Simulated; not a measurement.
# B_Mg in MgF2 (P4_2/mnm), charge +1, part 2 of 2

Wanted: the geometry of B_Mg at charge +1 in MgF2 (P4_2/mnm), and the states that it brings. We take a cell of 72 host atoms with 1 Mg taken out and 1 B put in.

Plane-wave PAW DFT, PBEsol; relaxation and single points of a defect supercell at fixed charge in a uniform background.

So far. Step 2 (Geometry, PBEsol): Among the atoms that came to bonding distance: F28–B68 1.38 Å (from 2.00); F34–B68 1.46 Å (from 2.00); F54–B68 1.40 Å (from 2.00).

### Step 3. Levels and charges at this geometry

Level of this step: plane-wave PAW DFT, PBEsol; single point of a charged defect supercell on the structure relaxed with PBEsol; PAW set soft_1.

The relaxed structure is kept and the sampling changed to a 2×2×2 shifted mesh. This run also reports how far each state near the gap is spread.

The sampling is now a 2×2×2 shifted mesh.

qp1.point/input.yaml reads:

```yaml
crystal:
  checkpoint: "../qp1.relax.run"
  host: checkpoint
total_charge: 1
basis:
  ecutwfc: 420
  xc_grid: 2
hamiltonian:
  xc: pbesol
  pseudopotentials: { kind: paw, paw: { folder: soft_1 }, xc_functional: pbe }
kpoints:
  mp_grid: { grid: [2, 2, 2], shift: [0.5, 0.5, 0.5] }
scf:
  occupations: { method: fermi_dirac, width: 0.01 }
  max_iter: 100
output:
  forces: true
  eigenvalues: true
  charged_corrections:
    epsilon: [2.03, 2.03, 2.06]
    static_epsilon: [5.73, 5.73, 4.84]
    defect_position: [0.5, 0.5, 0.666667]
  eigenstates: { localisation: true }
  populations: true
  band_densities: [{ bands: [v1, v1] }, { bands: [c1, c1] }]
  write_density: true
  write_potential: true
  volumetric_format: npy
checkpoint:
  read: "../qp1.relax.run"
  write: "../qp1.point.run"
  compress: false
  write_wavefunctions: false
  write_every: 100000
```

Command:

```sh
$ dft run input.yaml --threads 4 --pin off --max-ram 7536MiB --backend cpu --events-out ev --progress --plain --runs-dir out
```

Numbers of over 12 decimals in the logs are rounded to 6 here.

Output:

```text
[...]
crystal.checkpoint: the structure is that of <dir>, a `relax` run, at its step 14: its result, under pbesol at a charge of 1 e; 72 atoms read, 0 with a starting moment; crystal.structure_sha256 for this input is
[...]
Crystal: 72 atoms, lattice volume = 791.292 Å³
Basis set: ecut = 420 eV, 15483 PW (Γ), exchange–correlation on 128×128×128 points (8 copies of the dense FFT grid, shifted against one another)
Bands: 356, of which v1, the nominal top of the filled ones, is band 284 counted from 1 (283 counted from 0)
Symmetry: 1 space group operations
[...]
k-points: 4 of 8 (time reversal used)
[...]
iter 1 solved again at ethr=3.66e-8 eV; its pass at ethr=3.10e-3 eV (dr2=2.08e-4 eV) is discarded
[...]
SCF iter   3: F=-82672.378628 eV  HF=-82672.378628 eV  |F-HF|=9.84e-9  |Δ(HF+E_count)|=   5.06e-7  Δρ=2.44e-6  dr2=2.34e-8  ethr=1.76e-11  ⟨swp⟩=12.2  Hψ=9653  notcnv=0
SCF 1 converged in 3 iterations: F = -82672.378628 eV  dr2 = 2.34e-8
[...]
SCF converged after 3 iterations
Free energy (F): -82672.378628 eV
[...]
Internal energy: -82672.378628 eV  (E = F + TS)
E sigma→0 (E₀):  -82672.378628 eV
Fermi energy:    6.087564 eV
[...]
--- Forces (eV/Å), atoms counted from 1 ---
  atom   1  Mg    -0.00016133    -0.00012018    -0.00149548
  atom   2  Mg     0.00020071    -0.00024409     0.00041203
  [... 12 atoms left out ...]
  atom  15  F      0.00100280    -0.00071866    -0.00091333
  [... 12 atoms left out ...]
  atom  28  F     -0.00387320     0.00118783    -0.00604433
  [... 5 atoms left out ...]
  atom  34  F     -0.00533995     0.00251170     0.00148941
  atom  35  F     -0.00089894     0.00043031     0.00031733
  [... 12 atoms left out ...]
  atom  48  F     -0.00026236    -0.00134671    -0.00043887
  [... 5 atoms left out ...]
  atom  54  F     -0.00169230    -0.00052876    -0.00052906
  [... 1 atom left out ...]
  atom  56  Mg     0.00057418     0.00050743    -0.00206303
  [... 5 atoms left out ...]
  atom  62  Mg    -0.00092069     0.00124400    -0.00216275
  [... 5 atoms left out ...]
  atom  68  B      0.01033571    -0.00468374     0.01095268
  [... 2 atoms left out ...]
  atom  71  F     -0.00321549    -0.00297465    -0.00251019
  [... 1 atom left out ...]
  max |Σ_I F_I| component: 3.18e-5 eV/Å
[...]
F Makov-Payne    = n/a  (the rows are of the electrons' constant alone; dft place-levels tells what screens the charge)
[...]
--- Band table (eV) ---
[...]
[... further k-points left out ...]
--- Löwdin populations: 72 sites ---
  site symbol       q [e]
     0     Mg      8.3421
     1     Mg      8.3412
  [... 12 atoms left out ...]
    14      F      7.7751
  [... 12 atoms left out ...]
    27      F      7.3339
  [... 5 atoms left out ...]
    33      F      7.4167
    34      F      7.7731
  [... 12 atoms left out ...]
    47      F      7.7789
  [... 5 atoms left out ...]
    53      F      7.3499
  [... 1 atom left out ...]
    55     Mg      8.3288
  [... 5 atoms left out ...]
    61     Mg      8.3321
  [... 5 atoms left out ...]
    67      B      2.1187
  [... 2 atoms left out ...]
    70      F      7.4007
  [... 1 atom left out ...]
  spilling = 0.004403 (of n_electrons = 568.000000)
--- Band densities, each state counted as filled ---
  window                                       electrons  max residual (eV)  cut levels
  bands: [v1, v1]                               2.000000             3.0e-9           0
  bands: [c1, c1]                               2.000000             3.2e-4           0
```

Elapsed: 93 s, on 4 threads of Arm Neoverse V1, shared host; peak memory 4.8 GiB; 6 min of CPU time.

The column dr2 measures how far the density is from self-consistency, as an energy; F and HF (Harris–Foulkes) agree once it is small.

Under PBEsol at a 2×2×2 shifted mesh the largest force component on this structure is 0.01 eV/Å.

From eigenstates.tsv, first k-point; energies on the run's zero. The participation number counts the atoms that a state is spread over, of 72; bands count from 0.

```tsv
spin	band	energy (eV)	occupation	participation	largest share on	share
both	278	1.979	2.00	3.4	F15	0.52
both	279	2.015	2.00	19.7	F17	0.14
both	280	2.316	2.00	2.1	F48	0.68
both	281	2.454	2.00	2.9	F48	0.56
both	282	2.560	2.00	2.3	F15	0.63
both	283	2.756	2.00	1.6	F15	0.78
both	284	9.418	0.00	61.8	Mg56	0.04
both	285	10.460	0.00	38.1	Mg49	0.06
both	286	10.631	0.00	54.3	Mg56	0.04
both	287	10.850	0.00	57.0	F21	0.03
both	288	11.470	0.00	51.5	Mg25	0.05
```

Under PBEsol at the first k-point of a 2×2×2 shifted mesh, the highest filled state is spread over 2 of 72 atoms, and the lowest empty one, 6.66 eV above it, is spread over 62 of 72 atoms.

Valence electrons by atom (Löwdin), nearest atoms first, with the excess over far atoms of the same element, which can also hold differences between inequivalent host sites (the log counts sites from 0):

```tsv
atom	distance from the centre (Å)	electrons	excess
B68	0.68	2.119	-
F28	1.23	7.334	-0.441
F54	1.26	7.350	-0.425
F71	1.92	7.401	-0.374
F34	1.93	7.417	-0.358
F15	2.16	7.775	0.001
F48	2.23	7.779	0.004
Mg62	3.06	8.332	-0.010
```

Smooth density of the highest filled band in the ab plane at fractional z = 0.667, through the centre, with atoms of Mg and F and B within 0.45 Å of it.

Ten steps, logarithmic in the rise over the least value, from '0' (0.0 Å⁻³) to '9' (3.0 Å⁻³), each cell a mean:
```
00000000000000000000000000
00000000000000000000000000
00000000000000000000000000
00000000000000000000000000
00000000000000000000000000
00000000000000000000000000
00000000000000000000000000
00000000000000000000000000
00000000000000000000000000
00000000000000000000000000
00000000000000000000000000
00000000000000000000000000
00000001100000000000000000
00000023420000000000000000
00000147843100000000000000
00000248997310000000000000
00000135697410000000000000
00000000354210000000000000
00000000122100000000000000
00021000000000000000000000
00012000000000000000000000
00011000000000000000000000
00000000000000000000000000
00000000000000000000000000
```
Columns run along a (9.3 Å), rows up along b (9.3 Å). Atoms in or near the plane, at fractional coordinates: Mg at (0.00, 0.00), F at (0.33, 0.34), F at (0.15, 0.14), Mg at (0.00, 0.50), F at (0.35, 0.85), F at (0.15, 0.65), Mg at (0.50, 0.00), F at (0.85, 0.35), F at (0.65, 0.15), B at (0.51, 0.56), F at (0.84, 0.84), F at (0.63, 0.66).

Smooth density of the lowest empty band in the ab plane at fractional z = 0.667, through the centre, with atoms of Mg and F and B within 0.45 Å of it.

Ten steps, logarithmic in the rise over the least value, from '0' (0.03 × 1e-2 Å⁻³) to '9' (2.82 × 1e-2 Å⁻³), each cell a mean:
```
33444443334334345444434433
44554442012344555443200233
55555431564245554442166324
55555433897145554442389614
45445432685144544443177414
44433343221344432344311134
43124134444454314324544444
43279724554454259833555455
53379714544455359833555555
54245324443455534414555555
33321234433567764334555554
43444444434677765444445544
43444433234566654444433433
34444321001344433443211123
44443312662133333443167413
44443204884023334442289613
44333203662023334443066413
33322210110233332233211123
32011012223333203412333333
31266203333443227850344444
31488403344444227860344444
31155113444444303421344444
22100133444433332123444443
43333344444345344444444434
```
Columns run along a (9.3 Å), rows up along b (9.3 Å). Atoms in or near the plane, at fractional coordinates: Mg at (0.00, 0.00), F at (0.33, 0.34), F at (0.15, 0.14), Mg at (0.00, 0.50), F at (0.35, 0.85), F at (0.15, 0.65), Mg at (0.50, 0.00), F at (0.85, 0.35), F at (0.65, 0.15), B at (0.51, 0.56), F at (0.84, 0.84), F at (0.63, 0.66).

Valence density in the ab plane at fractional z = 0.667, through the centre, with atoms of Mg and F and B within 0.45 Å of it. It is the smooth field of the valence electrons, not physical close to the nuclei.

Ten steps, logarithmic in the rise over the least value, from '_' (0 e/Å³) to '@' (22 e/Å³), each cell a mean:
```
%%++..____________....--##%%**..______________..==%%
--..__________..----::..::--..__________..::--::..--
____________..--**##++::..____________..--****++::__
____________..==##%%**--..____________..==%%%%**--__
____________..--****++::______________..--**##++::__
______..........::--::________......____..----::..__
____::====--..______________..--++==::..____________
__..==##%%**--____________..::++%%##==..____________
__..==##%%**--______....::::--++####==..____________
....--++++==..______::----::--==++==::______________
**==..::::..________::----::::::::..____________..++
@@##::______________..::::::::..________________==%%
@@**..__________________....::....__________....--%%
==::__________..::::..____........______..----::::--
____________..==****--..____....______..--**##++::..
____________::++%%%%++::______________..==##%%**--..
____________::++####==..______________..--**##++::__
______........::----::__________..........::--::..__
____::--==::........__________::====--..____________
__..==####++::______________..==####**::____________
__::++%%%%++::______________..==##%%**--____________
....==****==..__________......--++++==..____________
**--::::::..__________::**##==..::::..__________::++
@@**..________________==@@@@##..________________++@@
```
Columns run along a (9.3 Å), rows up along b (9.3 Å). Atoms in or near the plane, at fractional coordinates: Mg at (0.00, 0.00), F at (0.33, 0.34), F at (0.15, 0.14), Mg at (0.00, 0.50), F at (0.35, 0.85), F at (0.15, 0.65), Mg at (0.50, 0.00), F at (0.85, 0.35), F at (0.65, 0.15), B at (0.51, 0.56), F at (0.84, 0.84), F at (0.63, 0.66).

From the caveats of place-levels on the PBEsol run of this state at a 2×2×2 shifted mesh, each cut to its opening words:

- charge +1: it parts from the run at its places by a charge that spreads by about 3.5 Å along one vector (1.6 Å or more is wide), by its potential at epsilon [2.03, 2.03, [...]
- charge +1: its alignment with the host at atomic sites is doubtful: the mean over the far sites moves by +0.0699 eV from their farther parts to their nearer, more than [...]
- charge +1: the far atoms show a dipole or second moment of the defect's charge, for which the correction takes or leaves out 0.081 eV: further moments aren't read, and [...]
- charge +1: its displacements don't fall off away from the defect: farther atoms stand 0.044 Å off the host's places

### Step 4. Results

| Property | Result |
| --- | --- |
| charge | +1 |
| total moment | none, the run has no spin polarisation |
| energy gained in the first finished relaxation of this state as set up | 6.29 eV, from the randomly displaced start |
| largest displacement from the ideal sites | 0.80 Å |
| neighbours of B68 | F 1.38, F 1.40, F 1.44, F 1.46, F 2.69, F 2.71 Å |
| move of B68 off its site | 0.68 Å |
| highest filled state at the first k-point | spread over 2 of 72 atoms |
| lowest empty state at the first k-point | 6.66 eV above it, spread over 62 of 72 atoms |

What this shows: At charge +1 the cell relaxes by 6.29 eV from its start (a figure that depends in part on that start) in its first finished relaxation; after the last one (PBEsol) atoms stand up to 0.80 Å from the ideal sites; at the first k-point the highest filled state is spread over 2 of 72 atoms and the lowest empty one lies 6.66 eV above it. place-levels (PBEsol) holds charge +1 at 0 μB, and puts (+1/0) at 6.26 eV above the valence top, with a gap of 6.89 eV. The energy fell by 6.293 eV from the randomly displaced start; against the sites as typed, F28 ends farthest off, by 0.80 Å, once the mean shift is taken out. B68 ends 0.68 Å from where it was put, so the defect's name tells the start alone. Against a neutral run at the same places, place-levels reads the difference in charge as wide (3.49 Å where it is widest against the cell, wide from 1.59 Å); the carrier so read can be that of either run. Limits: PBEsol makes the gap too small and tends to spread out bound carriers.

[Logs are printed without paths, hosts, clocks, repeated set-up lines and the standing remarks that a program may print on its own settings, such as how far it seeks lower states.]

[Hosts, paths, dates, database ids (printed as entryN), source tags and the programs' standing remarks are cut or masked in the printed files.]

[A defect's name tells the site on which it was built; relaxed atoms can leave that site.]

[For some hosts the program warned that the k-mesh of the response run may be too coarse for force constants and the static dielectric constant; such warnings are not shown here.]
